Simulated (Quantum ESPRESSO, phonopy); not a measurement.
# AlP (F-43m): a volume series of phonon spectra, part 3 of 3

Which modes of AlP drive its thermal expansion?

Experimental results on record:
- heat capacity C_P per formula unit 42 J/mol/K and bulk modulus 86 GPa near room temperature (given in “High-Throughput Prediction of Finite-Temperature Properties using the Quasi-Harmonic Approximation”, 2016, arXiv:1603.06924)

Quantum ESPRESSO 7.5; DFT PBE+D3(BJ), scalar-relativistic, plane waves, GBRV ultrasoft pseudopotentials.

So far. Step 35 (Phonons, V/V0 1.05): No mode is imaginary beyond numerical noise along the path. The highest zone-centre mode (no LO–TO term) moved by -5.7 % for a volume change of +5.0 %. Step 35 (Phonons, V/V0 1.05): The time given is that of the 2 pw.x runs on displaced cells behind this step, not all of which are shown.

The database entry behind the starting cell differs from later determinations by our own check (0.1 to 0.3 % short, probably kX units), so it need not match the best structure at ambient conditions.

## (36) Mode Grüneisen parameters (continued)

Grüneisen at points, by row:

```
point  branch  frequency (cm⁻¹)  mode Grüneisen parameter
    Γ       4             442.9                       1.2
    Γ       6             496.9                      1.02
    X       1             141.9                     -1.52
    X       3             364.7                      1.07
    X       4             409.9                      0.93
    X       5               412                      1.68
    U       1               140                     -1.38
    U       2             189.1                     -0.61
    U       3             334.6                      1.11
    U       4             377.6                      1.17
    U       5               416                      1.61
    U       6             437.5                      1.48
    K       1               140                     -1.38
    K       2             189.1                     -0.61
    K       3             334.6                      1.11
    K       4             377.6                      1.17
    K       5               416                      1.61
    K       6             437.5                      1.48
    L       1             107.2                      -1.5
    L       3             339.4                      0.43
    L       4             404.6                       1.5
    L       5             427.6                      1.43
    W       1             172.6                     -0.57
    W       2             174.1                      -0.9
    W       3             331.8                      1.18
    W       4             370.8                      1.04
    W       5             426.8                      1.57
    W       6             428.3                      1.58
```

## (37) Free-energy fit

Numbers from this step:

* volume expansion coefficient at 300 K: 8.13 1e-6/K
* isothermal bulk modulus at 300 K: 85.34 GPa
* C_P at 300 K: 20.54 J/mol-atom/K
* Grüneisen parameter at 300 K: 0.414

The energy (each curve on its own zero) by volume; values in meV/atom:

```
volume (Å³/atom)  static  F at 0 K  F at 300 K  F at 900 K
          19.626    5.33      7.43         7.6        10.3
          19.929    1.31      2.57        2.73        4.49
          20.233       0      0.44        0.55         1.3
          20.536    1.21      0.83        0.86        0.51
          20.840    4.75      3.57        3.45        1.91
          21.244    12.8      10.6        10.2        6.92
```

Phonopy-qha, vinet fit of F(V) at each temperature; no electronic free energy. Qha vinet, by row:

| T (K) | fitted volume (Å³/atom) | alpha_V (1e-6/K) | B_T (GPa) | C_P (J/mol-atom/K) | Grueneisen |
| --- | --- | --- | --- | --- | --- |
| 100 | 20.33 | -2.45 | 86.88 | 8.382 | -0.3093 |
| 150 | 20.33 | 0.77 | 86.59 | 13.17 | 0.06215 |
| 200 | 20.33 | 4.04 | 86.21 | 16.68 | 0.2554 |
| 250 | 20.34 | 6.44 | 85.79 | 19 | 0.3565 |
| 300 | 20.35 | 8.13 | 85.34 | 20.54 | 0.4144 |
| 350 | 20.35 | 9.33 | 84.87 | 21.59 | 0.4506 |
| 400 | 20.36 | 10.22 | 84.39 | 22.32 | 0.4749 |
| 450 | 20.37 | 10.9 | 83.91 | 22.85 | 0.4923 |
| 500 | 20.39 | 11.43 | 83.43 | 23.25 | 0.5052 |
| 550 | 20.4 | 11.87 | 82.93 | 23.55 | 0.5154 |
| 600 | 20.41 | 12.24 | 82.44 | 23.79 | 0.5236 |
| 650 | 20.42 | 12.56 | 81.94 | 23.98 | 0.5304 |
| 700 | 20.44 | 12.85 | 81.44 | 24.14 | 0.5363 |
| 750 | 20.45 | 13.11 | 80.94 | 24.27 | 0.5415 |
| 800 | 20.46 | 13.35 | 80.43 | 24.38 | 0.5461 |
| 850 | 20.48 | 13.58 | 79.93 | 24.47 | 0.5504 |

Table of volume expansion coefficient, phonopy-qha, Vinet by temperature:

temperature (K), volume expansion coefficient, phonopy-qha, Vinet (1e-6/K) and a bar from the least value:
```
       75       -3.0 
      100       -2.5 #
      125       -1.0 ####
      150        0.8 #######
      175        2.5 ##########
      200        4.0 #############
      225        5.3 ###############
      250        6.4 #################
      275        7.4 ###################
      300        8.1 ####################
      325        8.8 #####################
      350        9.3 ######################
      375        9.8 #######################
      400       10.2 ########################
      425       10.6 ########################
      450       10.9 #########################
      475       11.2 #########################
      500       11.4 ##########################
      525       11.7 ##########################
      550       11.9 ###########################
      575       12.1 ###########################
      600       12.2 ###########################
      625       12.4 ############################
      650       12.6 ############################
      675       12.7 ############################
      700       12.8 #############################
      725       13.0 #############################
      750       13.1 #############################
      775       13.2 #############################
      800       13.3 #############################
      825       13.5 ##############################
      850       13.6 ##############################
      875       13.7 ##############################
```

The fit gives a volume expansion of 8.13 × 10⁻⁶/K at 300 K.

## (38) Summary of results

| Property | Result |
| --- | --- |
| volume expansion coefficient at 300 K | 8.13 1e-6/K |
| isothermal bulk modulus at 300 K | 85.34 GPa |
| C_P at 300 K | 20.54 J/mol-atom/K |
| Grüneisen parameter at 300 K | 0.414 |
| mean mode Grüneisen parameter at 300 K | 0.394 |

**Reading.** Near room temperature AlP expands by 8.13 × 10⁻⁶/K in volume by PBE+D3(BJ), with C_P = 20.5 J/(mol K) per mole of atoms and B_T = 85.3 GPa. At low temperature the volume shrinks on warming, because modes with negative Grüneisen parameters outweigh the rest; the coefficient turns positive near 140 K. C_P at room temperature is 82 % of the classical 3R an atom, so the stiffest modes are still partly frozen out. A measured bulk modulus near room temperature is 86 GPa (arXiv:1603.06924); the calculated 85.3 GPa differs by -1 %. The table does not say whether its value is isothermal or adiabatic. A measured heat capacity per formula unit near room temperature is 42 J/mol/K (arXiv:1603.06924); the calculated 41.1 J/mol/K differs by -2 %. The heat-capacity-weighted Grüneisen parameter goes from -0.853 at 50 K to 0.51 at 800 K; 33 % of the modes stiffen on expansion. Weighting γ by the density of states and each mode's heat capacity at 300 K, the lowest third of the frequency range (cuts at 170 and 330 cm⁻¹) pulls the cell inward, while the rest pushes it outward. Among the labelled points γ is largest for branch 5 at X (412 cm⁻¹, 1.7) and most negative for branch 1 at X (142 cm⁻¹, -1.5).

Wall times in the study that this comes from, which may hold more runs than are used here (PBE+D3(BJ), AlP, cutoff 40 Ry), on shared hosts:

| program | run | atoms | k-mesh | supercell | hardware | runs | wall time |
| --- | --- | --- | --- | --- | --- | --- | --- |
| Quantum ESPRESSO's pw.x | SCF | 2 | 6×6×6 | – | 4 MPI ranks of Arm Neoverse V2 | 1 | 1.6 s |
| Quantum ESPRESSO's pw.x | cell relaxation | 2 | 8×8×8 | – | 4 MPI ranks of Arm Neoverse V2 | 1 | 6 s |
| Quantum ESPRESSO's pw.x | SCF | 2 | 8×8×8 | – | 4 MPI ranks of Arm Neoverse V2 | 6 | 2.3 to 2.5 s each |
| Quantum ESPRESSO's ph.x | phonons by linear response | 2 | 8×8×8 | – | 4 MPI ranks of Arm Neoverse V2 | 6 | 24 to 25 s each |
| Quantum ESPRESSO's pw.x | SCF | 54 in the unit cell | 2×2×2 | 3×3×3 | 2 MPI ranks of Arm Neoverse V2 | 7 | 14 to 17 min each |
| Quantum ESPRESSO's d3hess.x | Hessian of the dispersion term | 2 | 8×8×8 | – | 1 thread of Arm Neoverse V2 | 4 | 1.5 to 1.6 s each |

Each time is that of one step. Some steps read the files of earlier runs, which need not all be listed here.

[Logs are printed without paths, hosts, clocks, repeated set-up lines and the standing remarks that a program may print on its own settings, such as how far it seeks lower states.]

[Hosts, paths, dates, database ids (printed as entryN), source tags and the programs' standing remarks are cut or masked in the printed files.]

[A step with changed settings may run another functional than the one named; its input shows which.]

[Pressures of single members of a volume series are the stress at the run's cutoff; with an incomplete basis they can lie off −dE/dV of the same runs, and they are not shown converged.]
